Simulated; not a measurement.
## The interstitial Li_i (void) in Al2O3 (R-3c) at charge +1

Wanted: the geometry of Li_i (void) at charge +1 in Al2O3 (R-3c), and the states that it brings. We take a cell of 80 host atoms with 1 Li put in.

Calculated with an electronic-structure code; plane-wave PAW DFT, PBEsol; relaxation and single points of a defect supercell at fixed charge in a uniform background.

### Step 1. Starting point

The cell holds 81 atoms: 32 Al, 48 O and 1 Li. Its edges and angles: a = 10.278 Å, b = 10.278 Å, c = 10.278 Å, α = 55.3°, β = 55.3°, γ = 55.3°. It derives from Al2O3 (space group R-3c). Nearest the centre at fractional (0.495, 0.496, 0.009): Li81 at 0.00 Å, Al63 at 1.93 Å, Al12 at 1.93 Å, O47 at 1.93 Å, O10 at 1.93 Å, O59 at 1.98 Å, O28 at 1.98 Å, O75 at 2.04 Å. The cell carries charge +1.

Structure file:

```xyz
81
Lattice="4.7733 2.7559 8.6752 -4.7733 2.7559 8.6752 0.0000 -5.5117 8.6752" Properties=species:S:1:pos:R:3 pbc="T T T"
Al    0.0000    0.0000    8.4317
Al    0.0000    0.0000   11.0876
Al    0.0000    0.0000    1.9253
Al    0.0000    0.0000    4.5811
O     0.9268   -1.3779    5.4220
O     1.6567    0.1137    7.5908
O    -1.6567   -0.1137    5.4220
O     0.7299    1.4916    5.4220
O    -0.7299   -1.4916    7.5908
O    -0.9268    1.3779    7.5908
Al    0.0000   -2.7559   12.7694
Al    0.0000   -2.7559   15.4252
Al    0.0000   -2.7559    6.2629
Al    0.0000   -2.7559    8.9188
O     0.9268   -4.1338    9.7597
O     1.6567   -2.6422   11.9285
O    -1.6567   -2.8696    9.7597
O     0.7299   -1.2642    9.7597
O    -0.7299   -4.2475   11.9285
O    -0.9268   -1.3779   11.9285
Al   -2.3867    1.3779   12.7694
Al   -2.3867    1.3779   15.4252
Al   -2.3867    1.3779    6.2629
Al   -2.3867    1.3779    8.9188
O    -1.4598    0.0000    9.7597
O    -0.7299    1.4916   11.9285
O    -4.0434    1.2642    9.7597
O    -1.6567    2.8696    9.7597
O    -3.1166   -0.1137   11.9285
O    -3.3135    2.7559   11.9285
Al   -2.3867   -1.3779   17.1070
Al   -2.3867   -1.3779   19.7628
Al   -2.3867   -1.3779   10.6005
Al   -2.3867   -1.3779   13.2564
O    -1.4598   -2.7559   14.0973
O    -0.7299   -1.2642   16.2661
O    -4.0434   -1.4916   14.0973
O    -1.6567    0.1137   14.0973
O    -3.1166   -2.8696   16.2661
O    -3.3135    0.0000   16.2661
Al    2.3867    1.3779   12.7694
Al    2.3867    1.3779   15.4252
Al    2.3867    1.3779    6.2629
Al    2.3867    1.3779    8.9188
O     3.3135    0.0000    9.7597
O     4.0434    1.4916   11.9285
O     0.7299    1.2642    9.7597
O     3.1166    2.8696    9.7597
O     1.6567   -0.1137   11.9285
O     1.4598    2.7559   11.9285
Al    2.3867   -1.3779   17.1070
Al    2.3867   -1.3779   19.7628
Al    2.3867   -1.3779   10.6005
Al    2.3867   -1.3779   13.2564
O     3.3135   -2.7559   14.0973
O     4.0434   -1.2642   16.2661
O     0.7299   -1.4916   14.0973
O     3.1166    0.1137   14.0973
O     1.6567   -2.8696   16.2661
O     1.4598    0.0000   16.2661
Al    0.0000    2.7559   17.1070
Al    0.0000    2.7559   19.7628
Al    0.0000    2.7559   10.6005
Al    0.0000    2.7559   13.2564
O     0.9268    1.3779   14.0973
O     1.6567    2.8696   16.2661
O    -1.6567    2.6422   14.0973
O     0.7299    4.2475   14.0973
O    -0.7299    1.2642   16.2661
O    -0.9268    4.1338   16.2661
Al    0.0000    0.0000   21.4446
Al    0.0000    0.0000   24.1004
Al    0.0000    0.0000   14.9382
Al    0.0000    0.0000   17.5940
O     0.9268   -1.3779   18.4349
O     1.6567    0.1137   20.6037
O    -1.6567   -0.1137   18.4349
O     0.7299    1.4916   18.4349
O    -0.7299   -1.4916   20.6037
O    -0.9268    1.3779   20.6037
Li   -0.0052    2.6795    8.6753
```

Screening for the image-charge correction: ε∞ = (3.29, 3.29, 3.26), ε0 = (9.66, 9.66, 11.75), from a response run on this crystal (DFPT, PBEsol) at that run's own cell.

The cell's shortest repeat is 9.5 Å.

### Step 2. Relaxation, PBEsol

Each atom starts 0.05 Å or so off its site in a random direction. Forces are taken at one point at (¼, ¼, ¼). The cell holds 1 electron fewer than the neutral one, with a uniform background that keeps it neutral on the whole.

Contents of qp1.relax/input.yaml:

```yaml
crystal:
  lattice:
    - [2.38665266, 1.37793456, 4.33762254]
    - [-2.38665266, 1.37793456, 4.33762254]
    - [0.0, -2.75586912, 4.33762254]
  atoms:
    - { symbol: Al, position: [0.6479532, 0.6479532, 0.6479532] }
    - { symbol: Al, position: [0.8520468, 0.8520468, 0.8520468] }
    - { symbol: Al, position: [0.1479532, 0.1479532, 0.1479532] }
    - { symbol: Al, position: [0.3520468, 0.3520468, 0.3520468] }
    - { symbol: O, position: [0.44416831, 0.05583169, 0.75] }
    - { symbol: O, position: [0.94416831, 0.25, 0.55583169] }
    - { symbol: O, position: [0.05583169, 0.75, 0.44416831] }
    - { symbol: O, position: [0.75, 0.44416831, 0.05583169] }
    - { symbol: O, position: [0.25, 0.55583169, 0.94416831] }
    - { symbol: O, position: [0.55583169, 0.94416831, 0.25] }
  supercell: [2, 2, 2]
  defects:
    - { interstitial: { symbol: Li, position: [0.494839, 0.495925, 0.009237] } }
total_charge: 1
basis:
  ecutwfc: 420
  xc_grid: 2
hamiltonian:
  xc: pbesol
  pseudopotentials: { kind: paw, paw: { folder: soft_1 }, xc_functional: pbe }
kpoints:
  mp_grid: { grid: [1, 1, 1], shift: [0.25, 0.25, 0.25] }
scf:
  occupations: { method: fixed }
  max_iter: 80
output:
  forces: true
  charged_corrections: { epsilon: [3.29, 3.29, 3.26], static_epsilon: [9.66, 9.66, 11.75] }
relax:
  f_tol: 0.02
  max_steps: 80
  random_displacement: { amplitude: 0.05, seed: 5484 }
checkpoint:
  write: "../qp1.relax.run"
  compress: false
  write_wavefunctions: true
  write_every: 100000
```

The run is started by

```
$ dft run input.yaml --threads 4 --pin off --max-ram 7536MiB --backend cpu --events-out ev --progress --plain --runs-dir out
```

Numbers of over 12 decimals in the logs are rounded to 6 here.

Log:

```text
[... repeated set-up lines and file paths are left out, and long positions are rounded to six places ...]
Engine: dft, aarch64-unknown-linux-gnu
Pseudopotentials: kind: paw
Pseudopotential: Al, paw, valence charge 3, recommended cutoff 420 eV (normal), soft_1/Al.paw
Pseudopotential: O, paw, valence charge 6, recommended cutoff 420 eV (normal), soft_1/O.paw
Pseudopotential: Li, paw, valence charge 3, recommended cutoff 420 eV (normal), soft_1/Li.paw
Functional definition: PBEsol
  exchange = pbesol_x
  correlation = pbesol_c
Crystal: 81 atoms, lattice volume = 684.717 Å³
Basis set: ecut = 420 eV, 13355 PW (Γ), exchange–correlation on 144×144×144 points (8 copies of the dense FFT grid, shifted against one another)
Bands: 274, of which v1, the nominal top of the filled ones, is band 193 counted from 1 (192 counted from 0)
Symmetry: 1 space group operations
k-points: 1
Non-local potential: Al, projectors of the file, l = 0: 2, l = 1: 2, l = 2: 1
Non-local potential: O, projectors of the file, l = 0: 2, l = 1: 2, l = 2: 1
Non-local potential: Li, projectors of the file, l = 0: 3, l = 1: 2, l = 2: 1
PAW form: soft (Blöchl's): semilocal exchange-correlation on the pseudo side does not see the compensation charge
PAW frozen core: Al, regenerated for the run's functional, and the local potential with it (the file was generated under x = pbe(κ = 0.804, μ = 0.219515), c = pbe(β = 0.066725))
PAW frozen core: O, regenerated for the run's functional, and the local potential with it (the file was generated under x = pbe(κ = 0.804, μ = 0.219515), c = pbe(β = 0.066725))
PAW one-centre angular grid: Al, 110 points (default); XC on 64 Gauss nodes
PAW one-centre angular grid: O, 110 points (default); XC on 64 Gauss nodes
PAW one-centre angular grid: Li, 110 points (default); XC on 64 Gauss nodes
Initial density: superposition of atomic densities (chi_scale 0.1, normalization cell, long waves kept (reshape's long-wave potential 0.21 eV rms))
Initial wavefunctions: pseudopotential atomic-orbital guess
Functional: x = pbesol(κ = 0.804, μ = 0.123457), c = pbesol(β = 0.046)
SCF iter   1: F=—  HF=-44069.807142 eV  |F-HF|=—  |Δ(HF+E_count)|=         —  Δρ=1.22e-1  dr2=9.80e1  ethr=3.10e-3  ⟨swp⟩=5.0  Hψ=893  notcnv=0  defer=78
preconditioner: auto → Resta (q_TF=auto, 2.480 Å⁻¹)  ε∞=3.3  [insulator: Δε(μ)=6.834 eV  Ē_g=18.342 eV  n_scr=174 (ndim 8)  ℏωp=27.8 eV  f_vac=0.000  ε∞_Penn≈3.3]
SCF iter   2: F=—  HF=-44042.975854 eV  |F-HF|=—  |Δ(HF+E_count)|=    2.68e1  Δρ=4.23e-2  dr2=6.75e0  ethr=3.10e-3  ⟨swp⟩=3.0  Hψ=482  notcnv=0  defer=79
SCF iter   3: F=—  HF=-44041.424350 eV  |F-HF|=—  |Δ(HF+E_count)|=    1.55e0  Δρ=2.09e-2  dr2=1.84e0  ethr=1.75e-3  ⟨swp⟩=3.0  Hψ=202  notcnv=0  defer=79
SCF iter   4: F=—  HF=-44041.076873 eV  |F-HF|=—  |Δ(HF+E_count)|=   3.47e-1  Δρ=1.73e-3  dr2=1.26e-2  ethr=4.78e-4  ⟨swp⟩=3.0  Hψ=490  notcnv=0  defer=79
SCF iter   5: F=—  HF=-44041.083929 eV  |F-HF|=—  |Δ(HF+E_count)|=   7.06e-3  Δρ=1.10e-3  dr2=5.83e-3  ethr=3.26e-6  ⟨swp⟩=2.0  Hψ=469  notcnv=0  defer=79
SCF iter   6: F=—  HF=-44041.083363 eV  |F-HF|=—  |Δ(HF+E_count)|=   5.66e-4  Δρ=2.11e-4  dr2=2.92e-4  ethr=1.51e-6  ⟨swp⟩=2.0  Hψ=393  notcnv=0  defer=79
SCF iter   7: F=—  HF=-44041.083431 eV  |F-HF|=—  |Δ(HF+E_count)|=   6.83e-5  Δρ=6.67e-5  dr2=3.07e-5  ethr=7.55e-8  ⟨swp⟩=2.0  Hψ=343  notcnv=0  defer=79
SCF iter   8: F=—  HF=-44041.083442 eV  |F-HF|=—  |Δ(HF+E_count)|=   1.05e-5  Δρ=4.68e-5  dr2=1.03e-5  ethr=2.59e-9  ⟨swp⟩=4.0  Hψ=805  notcnv=0
SCF iter   9: F=-44041.083440 eV  HF=-44041.083440 eV  |F-HF|=5.20e-8  |Δ(HF+E_count)|=   2.11e-6  Δρ=8.19e-6  dr2=3.01e-7  ethr=2.59e-9  ⟨swp⟩=4.0  Hψ=687  notcnv=0
SCF 1 converged in 9 iterations: F = -44041.083440 eV  dr2 = 3.01e-7
  greatest PAW one-centre occupation: 1.001 electrons in one spin orbital (limit 2), on the Li atom at site 80 (counted from 0), in its partial waves of l = 0
relax step   1: F+E_penalty+E_count = -44041.08343953 eV  Δ(F+E_penalty+E_count) = +0.000e0 eV  max|allowed force component| = 5.457e0 eV/Å  Δτ_max = 0.0000 Å  (9 SCF iters, dr2 threshold 1.00e-5 eV, accepted)
[... the SCF cycles and remarks between the steps are left out from here to the last step ...]
relax step   2: F+E_penalty+E_count = -44043.27997789 eV  Δ(F+E_penalty+E_count) = -2.197e0 eV  max|allowed force component| = 3.217e0 eV/Å  Δτ_max = 0.0881 Å  (6 SCF iters, dr2 threshold 1.00e-4 eV, accepted)
relax step   3: F+E_penalty+E_count = -44044.47158254 eV  Δ(F+E_penalty+E_count) = -1.192e0 eV  max|allowed force component| = 5.762e-1 eV/Å  Δτ_max = 0.1149 Å  (6 SCF iters, dr2 threshold 1.00e-4 eV, accepted)
relax step   4: F+E_penalty+E_count = -44044.50877482 eV  Δ(F+E_penalty+E_count) = -3.719e-2 eV  max|allowed force component| = 6.000e-2 eV/Å  Δτ_max = 0.0305 Å  (4 SCF iters, dr2 threshold 2.07e-5 eV, accepted)
SCF iter   1: F=—  HF=-44044.508638 eV  |F-HF|=—  |Δ(HF+E_count)|=         —  Δρ=1.36e-4  dr2=1.27e-4  ethr=1.93e-7  ⟨swp⟩=4.0  Hψ=536  notcnv=0  defer=79
SCF iter   2: F=—  HF=-44044.508607 eV  |F-HF|=—  |Δ(HF+E_count)|=   3.17e-5  Δρ=7.22e-5  dr2=3.53e-5  ethr=3.30e-8  ⟨swp⟩=1.0  Hψ=282  notcnv=0  defer=79
SCF iter   3: F=—  HF=-44044.509069 eV  |F-HF|=—  |Δ(HF+E_count)|=   4.62e-4  Δρ=2.47e-5  dr2=3.14e-6  ethr=9.14e-9  ⟨swp⟩=2.0  Hψ=390  notcnv=0  defer=78
SCF iter   4: F=—  HF=-44044.509069 eV  |F-HF|=—  |Δ(HF+E_count)|=   6.69e-7  Δρ=6.83e-6  dr2=2.43e-7  ethr=8.12e-10  ⟨swp⟩=3.0  Hψ=369  notcnv=0  defer=78
SCF iter   5: F=-44044.509069 eV  HF=-44044.509069 eV  |F-HF|=3.38e-9  |Δ(HF+E_count)|=   2.70e-8  Δρ=1.28e-6  dr2=9.60e-9  ethr=2.59e-11  ⟨swp⟩=4.0  Hψ=770  notcnv=0
SCF 5 converged in 5 iterations: F = -44044.509069 eV  dr2 = 9.60e-9
relax step   5: F+E_penalty+E_count = -44044.50906853 eV  Δ(F+E_penalty+E_count) = -2.937e-4 eV  max|allowed force component| = 1.344e-3 eV/Å  Δτ_max = 0.0026 Å  (5 SCF iters, accepted)
NSCF: frozen V_eff on 1 k-points
the band table was solved once a step of the walk had ended and its energy, with any forces and stress, was formed, with the checks that follow a solve (1439 applications of the Hamiltonian). They found nothing against the state; [...]
SCF converged after 5 iterations
Free energy (F): -44044.509069 eV
Harris-Foulkes:  -44044.509069 eV  (|F-HF|=3.38e-9)
Internal energy: -44044.509069 eV  (E = F + TS)
E sigma→0 (E₀):  -44044.509069 eV
Fermi energy:    7.528050 eV
--- Per-component energies (eV) ---
  E_band       = 410.233592
  E_kinetic    = 9101.818770
  E_local      = -15739.875721  (includes V_loc(G=0)·N_el)
  E_nonlocal   = 2806.346125
  E_hartree    = 5950.691591
  E_xc         = -4682.514538
  E_vxc        = -5417.813518  (∫ρ·V_xc dr)
  E_paw        = -22200.972226  (= ΣΔE_a)
  E_vpaw       = -2241.663521  (= ΣTr[D̂ρ^β])
  E_aug_tail   = 0.038316  (compensation charges beyond the density's cutoff)
  E_ewald      = -19282.347656
  E_core_change = 2.306270  (= ΣΔE_core)
  E_smearing   = -0.000000  (= −TS)
  E_closure    = 0.000000  (closes the sum)
  E_deformation_potential = 18.797453  (in the stress; not in F)
  Σ components = -44044.509069   (vs F -44044.509069, Δ=0.00e0)
--- Forces (eV/Å), atoms counted from 1 ---
  atom   1  Al     0.00044107    -0.00025130    -0.00039886
  atom   2  Al     0.00011989     0.00021237    -0.00047576
  [... 7 atoms left out ...]
  atom  10  O      0.00026555     0.00017858     0.00017015
  [... 1 atom left out ...]
  atom  12  Al    -0.00072783    -0.00035107    -0.00017338
  [... 15 atoms left out ...]
  atom  28  O      0.00046743     0.00063195     0.00026190
  [... 7 atoms left out ...]
  atom  36  O     -0.00000339    -0.00021352     0.00052326
  [... 10 atoms left out ...]
  atom  47  O     -0.00030394     0.00024282    -0.00059131
  [... 11 atoms left out ...]
  atom  59  O      0.00018545    -0.00079878     0.00006252
  [... 3 atoms left out ...]
  atom  63  Al     0.00002559    -0.00055331     0.00018786
  [... 11 atoms left out ...]
  atom  75  O     -0.00007725    -0.00038429     0.00050368
  [... 5 atoms left out ...]
  atom  81  Li     0.00067339     0.00134411     0.00011189
  max |Σ_I F_I| component: 3.64e-5 eV/Å
--- Charged-cell corrections in eV (Makov–Payne, q = +1.000 e, ε = [9.660, 9.660, 11.750]) ---
  F (periodic)     = -44044.509069  (uncorrected; the corrections below are reported, never added to it)
  E_corr1          = +0.228800  (monopole, q²α_M/2ε̄L, of the cell on which ε is isotropic)
  F Makov-Payne    = -44044.280269  (F + E_corr1; no measured alignment; for a localised charge, not one spread in a band: unchecked)
  no potential alignment in this run, which stands beside a crystal: run the host's input off dft write-host-input, and read the two finished runs by dft place-levels (neither reads a slab, a wire or a sheet, whose cell leaves a vacuum)
--- Band table (eV) ---
  k-point 0: bands = ["-34.5292", "-11.4675", "-10.9522", "-10.5697", [... 266 left out ...] "20.6908", "20.6908", "20.6981", "20.7415"]
--- Relaxed structure (5 steps of the walk, 5 accepted, 0 SCFs on fresh bases) ---
  F+E_penalty+E_count = -44044.50906853 eV   max|allowed force component| = 1.344e-3 eV/Å
  atoms:
    - { symbol: Al, position: [0.322507, 0.322564, 0.325348] }
    - { symbol: Al, position: [0.426802, 0.425237, 0.425469] }
    [... 7 atoms left out ...]
    - { symbol: O, position: [0.285014, 0.468821, 0.119498] }
    [... 1 atom left out ...]
    - { symbol: Al, position: [0.418128, 0.416846, 0.917150] }
    [... 15 atoms left out ...]
    - { symbol: O, position: [0.380872, 0.715049, 0.030291] }
    [... 7 atoms left out ...]
    - { symbol: O, position: [0.470087, 0.619186, 0.784059] }
    [... 10 atoms left out ...]
    - { symbol: O, position: [0.531246, 0.379613, 0.215361] }
    [... 11 atoms left out ...]
    - { symbol: O, position: [0.620453, 0.283760, 0.969127] }
    [... 3 atoms left out ...]
    - { symbol: Al, position: [0.583223, 0.581954, 0.082247] }
    [... 11 atoms left out ...]
    - { symbol: O, position: [0.716311, 0.529978, 0.879919] }
    [... 5 atoms left out ...]
    - { symbol: Li, position: [0.500624, 0.499400, -0.000251] }
```

Elapsed: 43 s, on 4 threads of Arm Neoverse V1, shared host; peak memory 1.4 GiB; 2.7 min of CPU time.

Step by step:

| step | energy less that of the first step (eV) | largest force component (eV/Å) |
| --- | --- | --- |
| 1 | 0.0000 | 5.4575 |
| 2 | -2.1965 | 3.2171 |
| 3 | -3.3881 | 0.5762 |
| 4 | -3.4253 | 0.0600 |
| 5 | -3.4256 | 0.0013 |

The atoms that moved most (Å, from the sites as typed, ahead of the random displacement, the mean shift of all atoms taken out):

| atom | dx | dy | dz | length |
| --- | --- | --- | --- | --- |
| Al12 | 0.000 | -0.001 | -0.223 | 0.223 |
| Al63 | 0.000 | -0.001 | 0.223 | 0.223 |
| Al64 | 0.000 | -0.001 | 0.105 | 0.105 |
| Al11 | 0.000 | -0.001 | -0.105 | 0.105 |
| Li81 | 0.005 | 0.075 | 0.000 | 0.075 |
| O36 | 0.012 | -0.058 | -0.013 | 0.061 |
| O75 | -0.044 | -0.040 | 0.012 | 0.060 |
| O28 | 0.056 | -0.019 | 0.012 | 0.060 |

The largest force component ends at 0.0013 eV/Å, within the tolerance of 0.02 eV/Å. The energy fell by 3.43 eV, counted from the randomly displaced start.

Neighbours of Li81 at the end:

| atom | distance (Å) |
| --- | --- |
| O10 | 1.943 |
| O28 | 1.943 |
| O47 | 1.943 |
| O59 | 1.943 |
| O36 | 1.943 |
| O75 | 1.943 |
| Al12 | 2.148 |
| Al63 | 2.148 |

(Part 1 of 2 ends here.)

[Logs are printed without paths, hosts, clocks, repeated set-up lines and the standing remarks that a program may print on its own settings, such as how far it seeks lower states.]

[Hosts, paths, dates, database ids (printed as entryN), source tags and the programs' standing remarks are cut or masked in the printed files.]

[A defect's name tells the site on which it was built; relaxed atoms can leave that site.]

[For some hosts the program warned that the k-mesh of the response run may be too coarse for force constants and the static dielectric constant; such warnings are not shown here.]
